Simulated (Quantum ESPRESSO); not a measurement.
# GaAs: band edges, effective masses and transport

How do electrons and holes move in GaAs? Find the band edges, their curvature and the transport coefficients against doping.

Program: Quantum ESPRESSO 7.5. Level of theory: DFT PBEsol, scalar-relativistic, plane waves, GBRV ultrasoft pseudopotentials. Results are calculated unless marked as measured.

**What experiment says.**

For GaAs, zincblende (semi-insulating GaAs(001) reference substrate with native oxide, 300 K), “Evidence of valence band perturbations in GaAsN/GaAs(001): A combined variable-angle spectroscopic ellipsometry and modulated photoreflectance investigation” (2008, arxiv:0805.2212) gives, by variable-angle spectroscopic ellipsometry, parametric critical-point fit: band gap (direct gap E0 at Gamma from ellipsometry) 1.412 ± 0.01 eV.

Report form: the programs' logs are mostly left out.

## (1) The structure

Symmetry: F-43m, No. 216, cubic system. Conventional cell: a = 5.653 Å, b = 5.653 Å, c = 5.653 Å, α = 90.00°, β = 90.00°, γ = 90.00°. Ga has 4 As at 2.45 Å nearest. Nearest to As lie 4 Ga at 2.45 Å. Farther neighbours are not listed.

## (2) A first look on a coarse mesh

A cheap first run: it tells metal from semiconductor and sets the mesh and the occupations of what follows.

The input, probe.in:

```
 &control
    calculation='scf',
    prefix='x',
    outdir='./tmp',
    pseudo_dir='./pseudo',
    tprnfor=.true.,
    tstress=.true.,
    verbosity='high',
 /
 &system
    ibrav=0,
    nat=2,
    ntyp=2,
    ecutwfc=45.0,
    ecutrho=270.0,
    occupations='smearing',
    smearing='gaussian',
    degauss=0.01,
 /
 &electrons
    conv_thr=1.0d-07,
    mixing_beta=0.7,
    electron_maxstep=100,
 /
ATOMIC_SPECIES
 Ga     69.7230  Ga.upf
 As     74.9216  As.upf
CELL_PARAMETERS angstrom
     0.000000000    2.826500000    2.826500000
     2.826500000    0.000000000    2.826500000
     2.826500000    2.826500000    0.000000000
ATOMIC_POSITIONS crystal
 Ga     0.000000000   0.000000000   0.000000000
 As     0.250000000   0.250000000   0.250000000
K_POINTS automatic
 6 6 6 0 0 0
```

Command:

```console
OMP_NUM_THREADS=1 mpirun -n 8 pw.x -nk 8 -in probe.in > probe.out
```

Elapsed: 2.4 s, on 8 MPI ranks of Arm Neoverse V2, shared host; peak memory 0.08 GiB.

This step gave:

| Item | Value |
| --- | --- |
| free energy | -6190.8551 eV |
| energy per atom | -3095.4275 eV |
| volume per atom | 22.58 Å³ |
| pressure | -0.273 GPa |
| gap on the ground-state mesh | 0.4503 eV |

The cell starts near rest (-0.3 GPa), and the mesh shows a gap of 0.45 eV.

## (3) Relaxation

Band edges move by tens of meV for each per cent of volume, so cell and ions are relaxed before anything is read from the bands.

The input, relax.in:

```
 &control
    calculation='vc-relax',
    prefix='x',
    outdir='./tmp',
    pseudo_dir='./pseudo',
    tprnfor=.true.,
    tstress=.true.,
    forc_conv_thr=2.0d-05,
    etot_conv_thr=1.0d-07,
    nstep=40,
 /
 &system
    ibrav=0,
    nat=2,
    ntyp=2,
    ecutwfc=45.0,
    ecutrho=270.0,
    occupations='fixed',
    nbnd=14,
 /
 &electrons
    conv_thr=1.0d-11,
    mixing_beta=0.7,
    electron_maxstep=100,
 /
 &ions
 /
 &cell
    press_conv_thr=0.1,
 /
ATOMIC_SPECIES
 Ga     69.7230  Ga.upf
 As     74.9216  As.upf
CELL_PARAMETERS angstrom
     0.000000000    2.826500000    2.826500000
     2.826500000    0.000000000    2.826500000
     2.826500000    2.826500000    0.000000000
ATOMIC_POSITIONS crystal
 Ga     0.000000000   0.000000000   0.000000000
 As     0.250000000   0.250000000   0.250000000
K_POINTS automatic
 10 10 10 0 0 0
```

Command:

```console
OMP_NUM_THREADS=1 mpirun -n 8 pw.x -nk 8 -in relax.in > relax.out
```

Run time: 18 s. Hardware: 8 MPI ranks; peak memory 0.08 GiB.

Little changed from the start: no atom moved by 0.005 Å and no cell edge by 0.1 %.

Numbers from this step:

```yaml
free_energy: -6190.8809 eV
energy_per_atom: -3095.4404 eV
volume_per_atom: 22.62 Å³
pressure: 0.003000 GPa
gap_on_the_ground_state_mesh: 0.4419 eV
```

## (4) Ground state

The self-consistent density of the unstrained cell, on which its band runs build.

The input, scf.in:

```
 &control
    calculation='scf',
    prefix='x',
    outdir='./tmp',
    pseudo_dir='./pseudo',
    tprnfor=.true.,
    tstress=.true.,
 /
 &system
    ibrav=0,
    nat=2,
    ntyp=2,
    ecutwfc=45.0,
    ecutrho=270.0,
    occupations='fixed',
    nbnd=14,
 /
 &electrons
    conv_thr=1.0d-12,
    mixing_beta=0.7,
    electron_maxstep=100,
 /
ATOMIC_SPECIES
 Ga     69.7230  Ga.upf
 As     74.9216  As.upf
CELL_PARAMETERS angstrom
     0.000000000    2.827987148    2.827987148
     2.827987148    0.000000000    2.827987148
     2.827987148    2.827987148    0.000000000
ATOMIC_POSITIONS crystal
 Ga     0.000000000   0.000000000   0.000000000
 As     0.250000000   0.250000000   0.250000000
K_POINTS automatic
 10 10 10 0 0 0
```

Command:

```console
OMP_NUM_THREADS=1 mpirun -n 8 pw.x -nk 8 -in scf.in > scf.out
```

Wall time 5.5 s (8 MPI ranks); peak memory 0.08 GiB; 43 s of CPU time.

Numbers from this step:

| Quantity | Value |
| --- | --- |
| pressure | 0.002 GPa |

At this level the gap is 0.44 eV on the k-mesh of the self-consistent run, which can miss the band edges.

## (5) Band mesh and path

A mesh of 18×18×18 points at fixed density shows where the extrema lie and feeds the interpolation.

The input, nscf.in:

```
 &control
  verbosity = 'high'
    calculation='nscf',
    prefix='x',
    outdir='./tmp',
    pseudo_dir='./pseudo',
 /
 &system
  nbnd = 20
    ibrav=0,
    nat=2,
    ntyp=2,
    ecutwfc=45.0,
    ecutrho=270.0,
    occupations='fixed',
 /
 &electrons
  diago_full_acc = .true.
  diago_thr_init = 1.0d-9
    conv_thr=1.0d-12,
    mixing_beta=0.7,
    electron_maxstep=100,
 /
ATOMIC_SPECIES
 Ga     69.7230  Ga.upf
 As     74.9216  As.upf
CELL_PARAMETERS angstrom
     0.000000000    2.827987148    2.827987148
     2.827987148    0.000000000    2.827987148
     2.827987148    2.827987148    0.000000000
ATOMIC_POSITIONS crystal
 Ga     0.000000000   0.000000000   0.000000000
 As     0.250000000   0.250000000   0.250000000
K_POINTS automatic
 18 18 18 0 0 0
```

Command:

```console
OMP_NUM_THREADS=1 mpirun -n 8 pw.x -nk 8 -in nscf.in > nscf.out
```

Wall time 11 s (8 MPI ranks); peak memory 0.08 GiB; 90 s of CPU time.

This step gave:

```
gap on the band mesh : 0.4419 eV
```

## (6) Bands along a path

Eigenvalues along a path through the zone show the dispersion between the points of the mesh.

A path through the symmetry points, for the eye.

bands.in, as its differences from nscf.in of step 5:

```diff
@@ -2,3 +2,3 @@
   verbosity = 'high'
-    calculation='nscf',
+    calculation='bands',
     prefix='x',
@@ -33,3 +33,12 @@
  As     0.250000000   0.250000000   0.250000000
-K_POINTS automatic
- 18 18 18 0 0 0
+K_POINTS crystal
+ 50
+   0.000000000  0.000000000  0.000000000 1
+  -0.062500000 -0.062500000  0.000000000 1
+  -0.125000000 -0.125000000  0.000000000 1
+  -0.187500000 -0.187500000  0.000000000 1
+  -0.250000000 -0.250000000  0.000000000 1
+  -0.312500000 -0.312500000  0.000000000 1
+  -0.375000000 -0.375000000  0.000000000 1
+  -0.437500000 -0.437500000  0.000000000 1
+      [... 42 more points cut here ...]
```

Command:

```console
OMP_NUM_THREADS=1 mpirun -n 8 pw.x -nk 8 -in bands.in > bands.out
```

Wall time 3.9 s (8 MPI ranks); peak memory 0.09 GiB.

The electronic bands at the labelled points (eV, zero at the Fermi or highest occupied level of the dense run; v1 is the highest filled band, c1 the lowest empty one):

```
    point     v3     v2     v1    c1    c2     c3     c4
        Γ   0.00   0.00   0.00  0.44  3.70   3.70   3.70
  halfway  -4.11  -1.70  -1.70  1.90  3.20   6.59   6.59
        X  -6.84  -2.69  -2.69  1.35  1.57  10.15  10.15
  halfway  -6.79  -3.23  -2.58  1.55  2.49   9.16   9.40
        U  -6.66  -3.90  -2.27  1.87  4.57   7.90   8.04
jump to K  -6.66  -3.90  -2.27  1.87  4.57   7.90   8.04
  halfway  -4.58  -2.47  -0.68  2.65  4.68   4.78   5.57
        Γ   0.00   0.00   0.00  0.44  3.70   3.70   3.70
  halfway  -4.17  -0.68  -0.68  1.38  4.57   4.57   5.88
        L  -6.67  -1.14  -1.14  0.93  4.59   4.59   7.61
  halfway  -6.51  -3.26  -1.95  2.98  4.08   6.31   7.63
        W  -6.66  -3.57  -3.38  4.59  4.63   5.36   5.95
  halfway  -6.76  -3.17  -3.07  2.46  2.69   8.10   8.30
        X  -6.84  -2.69  -2.69  1.35  1.57  10.15  10.15
```

The path shows a direct gap of 0.44 eV (valence top at Γ, conduction bottom at Γ).

## (7) Search between mesh points

An extremum need not lie on a mesh point. Small steps around each candidate give slope and curvature, and a Newton step moves towards the true extremum.

The input, bands.in:

```
 &control
  verbosity = 'high'
    calculation='bands',
    prefix='x',
    outdir='./tmp',
    pseudo_dir='./pseudo',
 /
 &system
  nbnd = 20
    ibrav=0,
    nat=2,
    ntyp=2,
    ecutwfc=45.0,
    ecutrho=270.0,
    occupations='fixed',
 /
 &electrons
  diago_full_acc = .true.
  diago_thr_init = 1.0d-9
    conv_thr=1.0d-12,
    mixing_beta=0.7,
    electron_maxstep=100,
 /
ATOMIC_SPECIES
 Ga     69.7230  Ga.upf
 As     74.9216  As.upf
CELL_PARAMETERS angstrom
     0.000000000    2.827987148    2.827987148
     2.827987148    0.000000000    2.827987148
     2.827987148    2.827987148    0.000000000
ATOMIC_POSITIONS crystal
 Ga     0.000000000   0.000000000   0.000000000
 As     0.250000000   0.250000000   0.250000000
K_POINTS crystal
 19
   0.000000000  0.444444444  0.444444444 1
   0.000000000  0.468500706  0.468500706 1
   0.024056261  0.444444444  0.468500706 1
   0.024056261  0.468500706  0.444444444 1
   0.017010345  0.461454790  0.478465135 1
  -0.017010345  0.461454790  0.444444444 1
   0.017010345  0.478465135  0.461454790 1
  -0.017010345  0.444444444  0.461454790 1
   0.034020691  0.461454790  0.461454790 1
   0.000000000  0.427434099  0.461454790 1
   0.000000000  0.420388183  0.420388183 1
  -0.024056261  0.444444444  0.420388183 1
  -0.024056261  0.420388183  0.444444444 1
  -0.017010345  0.427434099  0.410423754 1
   0.017010345  0.427434099  0.444444444 1
  -0.017010345  0.410423754  0.427434099 1
   0.017010345  0.444444444  0.427434099 1
  -0.034020691  0.427434099  0.427434099 1
   0.000000000  0.461454790  0.427434099 1
```

The job ended after 2.4 s (8 MPI ranks; peak memory 0.09 GiB).

## (8) Locating the extrema

The input, bands.in:

```
 &control
  verbosity = 'high'
    calculation='bands',
    prefix='x',
    outdir='./tmp',
    pseudo_dir='./pseudo',
 /
 &system
  nbnd = 20
    ibrav=0,
    nat=2,
    ntyp=2,
    ecutwfc=45.0,
    ecutrho=270.0,
    occupations='fixed',
 /
 &electrons
  diago_full_acc = .true.
  diago_thr_init = 1.0d-9
    conv_thr=1.0d-12,
    mixing_beta=0.7,
    electron_maxstep=100,
 /
ATOMIC_SPECIES
 Ga     69.7230  Ga.upf
 As     74.9216  As.upf
CELL_PARAMETERS angstrom
     0.000000000    2.827987148    2.827987148
     2.827987148    0.000000000    2.827987148
     2.827987148    2.827987148    0.000000000
ATOMIC_POSITIONS crystal
 Ga     0.000000000   0.000000000   0.000000000
 As     0.250000000   0.250000000   0.250000000
K_POINTS crystal
 19
   0.000000000  0.431437098  0.431437098 1
   0.000000000  0.439455852  0.439455852 1
   0.008018754  0.431437098  0.439455852 1
   0.008018754  0.439455852  0.431437098 1
   0.005670115  0.437107213  0.442777329 1
  -0.005670115  0.437107213  0.431437098 1
   0.005670115  0.442777329  0.437107213 1
  -0.005670115  0.431437098  0.437107213 1
   0.011340230  0.437107213  0.437107213 1
   0.000000000  0.425766983  0.437107213 1
   0.000000000  0.423418345  0.423418345 1
  -0.008018754  0.431437098  0.423418345 1
  -0.008018754  0.423418345  0.431437098 1
  -0.005670115  0.425766983  0.420096868 1
   0.005670115  0.425766983  0.431437098 1
  -0.005670115  0.420096868  0.425766983 1
   0.005670115  0.431437098  0.425766983 1
  -0.011340230  0.425766983  0.425766983 1
   0.000000000  0.437107213  0.425766983 1
```

It took 2.5 s on 8 MPI ranks; peak memory 0.09 GiB; 19 s of CPU time.

## (9) Effective masses

Central differences along 13 directions give the curvature at each extremum. Two step lengths are used, which the caption names.

The input, bands.in:

```
 &control
  verbosity = 'high'
    calculation='bands',
    prefix='x',
    outdir='./tmp',
    pseudo_dir='./pseudo',
 /
 &system
  nbnd = 20
    ibrav=0,
    nat=2,
    ntyp=2,
    ecutwfc=45.0,
    ecutrho=270.0,
    occupations='fixed',
 /
 &electrons
  diago_full_acc = .true.
  diago_thr_init = 1.0d-9
    conv_thr=1.0d-12,
    mixing_beta=0.7,
    electron_maxstep=100,
 /
ATOMIC_SPECIES
 Ga     69.7230  Ga.upf
 As     74.9216  As.upf
CELL_PARAMETERS angstrom
     0.000000000    2.827987148    2.827987148
     2.827987148    0.000000000    2.827987148
     2.827987148    2.827987148    0.000000000
ATOMIC_POSITIONS crystal
 Ga     0.000000000   0.000000000   0.000000000
 As     0.250000000   0.250000000   0.250000000
K_POINTS crystal
 212
   0.000000000  0.000000000  0.000000000 1
   0.000000000  0.003600705  0.003600705 1
   0.003600705  0.000000000  0.003600705 1
   0.003600705  0.003600705  0.000000000 1
   0.002546083  0.002546083  0.005092166 1
  -0.002546083  0.002546083  0.000000000 1
   0.002546083  0.005092166  0.002546083 1
  -0.002546083  0.000000000  0.002546083 1
      [... 204 more points cut here ...]
```

Wall time 15 s (8 MPI ranks); peak memory 0.09 GiB; 1.9 min of CPU time.

Numbers from this step:

```
gap                             : 0.4419 eV
least direct gap at the extrema : 0.4419 eV
```

Principal masses from central differences at 0.008 and 0.03 1/Å; none where several bands meet, where no mass tensor could be fitted or where the gap at the point is too small for a parabola; 0.04 and 0.08 1/Å away from Γ, extrapolated to zero step, since the plane-wave count jumps with k. Band extrema:

```
      band     point  k1      k2      k3  valleys in the zone  degeneracy  E - E_VBM (eV)  direct gap there (eV)  m1 (m_e)  m2 (m_e)  m3 (m_e)  DOS mass of one valley (m_e)  conductivity mass (m_e)  non-parabolicity (1/eV)
conduction         Γ   0       0       0                    1           1          0.4419                 0.4419    0.0262    0.0262    0.0262                        0.0262                   0.0262                      2.2
conduction         L   0       0     0.5                    4           1          0.9245                  2.069    0.0991    0.0991      1.67                         0.254                    0.144                     0.35
conduction  Γ-X 0.86   0  0.4301  0.4301                    6           1           1.311                   3.92     0.213     0.213      1.11                          0.37                    0.292                        -
   valence         Γ   0       0       0                    1           3               0                 0.4419         -         -         -                             -                        -                        -
```

Cartesian directions of the cell. Directional masses, by row:

```
      band     point  branch from the edge  offset from the edge (eV)  m along 100 (m_e)  m along 010 (m_e)  m along 001 (m_e)  m along 110 (m_e)  m along 101 (m_e)  m along 011 (m_e)  m along 111 (m_e)
conduction         Γ                     1                          0             0.0261             0.0261             0.0261             0.0262             0.0262             0.0262             0.0262
conduction         L                     1                          0              0.144              0.144              0.144              0.266             0.0992             0.0992              0.111
conduction  Γ-X 0.86                     1                          0               1.12              0.213              0.213              0.358              0.358              0.214              0.292
   valence         Γ                     1                          0               0.34               0.34               0.34               2.45               2.45               2.45                0.8
   valence         Γ                     2                          0               0.34               0.34               0.34               0.34               0.34               0.34                0.8
   valence         Γ                     3                          0              0.026              0.026              0.026             0.0245             0.0245             0.0245              0.024
```

Band alignment, in eV, zero at the valence-band maximum:

```
                     energy (eV)
       conduction Γ         0.44
       conduction L         0.93
conduction Γ-X 0.86         1.31
          valence Γ         0.00
          valence Γ         0.00
          valence Γ         0.00
```

The refined gap is 0.442 eV, within a few meV of the value on the ground-state mesh. The valence top is threefold here, which spin–orbit coupling would split.

[end of part 1 of 2]

[Launcher and loader lines and one remark on files are left out of these logs.]

[Logs are printed without paths, hosts, clocks, repeated set-up lines and the standing remarks that a program may print on its own settings, such as how far it seeks lower states.]

[Hosts, paths, dates, database ids (printed as entryN), source tags and the programs' standing remarks are cut or masked in the printed files.]
